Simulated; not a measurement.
## Collinear magnetic orders of Fe2B: cost of one run

PBEsol; plane-wave spin-polarised DFT, collinear, default PAW files, self-consistent single point. The cell holds 6 atoms.

The database entry behind the starting cell differs from later determinations by our own check (0.1 to 0.3 % short, probably kX units), so it need not match the best structure at ambient conditions.

Contents of input.yaml:

```yaml
crystal:
  lattice:
    - [-2.5495, 2.5495, 2.12]
    - [2.5495, -2.5495, 2.12]
    - [2.5495, 2.5495, -2.12]
  atoms:
    - { symbol: Fe, position: [0.167, 0.667, 0.834], spin: 2.8 }
    - { symbol: Fe, position: [0.333, 0.167, 0.5], spin: 2.8 }
    - { symbol: Fe, position: [0.833, 0.333, 0.166], spin: -2.8 }
    - { symbol: Fe, position: [0.667, 0.833, 0.5], spin: -2.8 }
    - { symbol: B, position: [0.75, 0.75, 0.0] }
    - { symbol: B, position: [0.25, 0.25, 0.0] }
magnetization:
  spin_polarized: true
kpoints:
  mp_grid: { grid: [12, 12, 12] }
hamiltonian:
  xc: pbesol
scf:
  occupations: { method: fermi_dirac, width: 0.1 }
  lower_state_search: "off"
checkpoint:
  write: ground.run
  compress: false
  write_wavefunctions: false
  write_every: 100000
```

The run is started by

```
dft run input.yaml --threads 4 --pin off --max-ram 15360MiB --backend cpu --events-out ev --progress --plain --runs-dir out
```

The cutoff in use is 420 eV. For reference, a run of the same kind (6 atoms, 163 k-points, 49 bands, 1,039 plane waves and two spins; 15 SCF cycles) took 18 s and 0.81 GiB on the same hardware.

In doubt: warnings of the run leave room for a lower electronic state (in some of the runs), so energies may not be the lowest and differences between runs may mislead.

What time and memory should one allow on 4 threads of Arm Neoverse V2, shared host?

A cutoff of 420 eV is a sphere of radius 10.5 Å⁻¹, so a cell of 55 Å³ holds about V·G³/6π² = 1,077 plane waves. Symmetry cuts the 12×12×12 mesh from 1728 to 280 points. The run has 280 k-points, 49 bands, 1,039 plane waves and two spins. Taking the work of a cycle as k-points × spins × bands × plane waves, that is 1.7 times the reference, or 32 s at the reference's 15 cycles. The run needed 28 SCF cycles, which makes it about 59 s. One copy of the wavefunctions takes 0.42 GiB at 16 bytes a coefficient, against 0.25 GiB in the reference; grids, projectors and work arrays come on top. Measured: about 81 s, with a peak of 1.2 GiB. The run took longer than this simple count says.

[Logs and program files are shortened in this print: banners, set-up blocks, solver, clock and traceback lines can be left out without a mark of their own.]

[Logs are printed without paths, hosts, clocks, repeated set-up lines and the standing remarks that a program may print on its own settings, such as how far it seeks lower states.]

[Hosts, paths, dates, database ids (printed as entryN), source tags and the programs' standing remarks are cut or masked in the printed files.]

[Where a cell is said to come from a database of computed structures, the database is the Materials Project.]
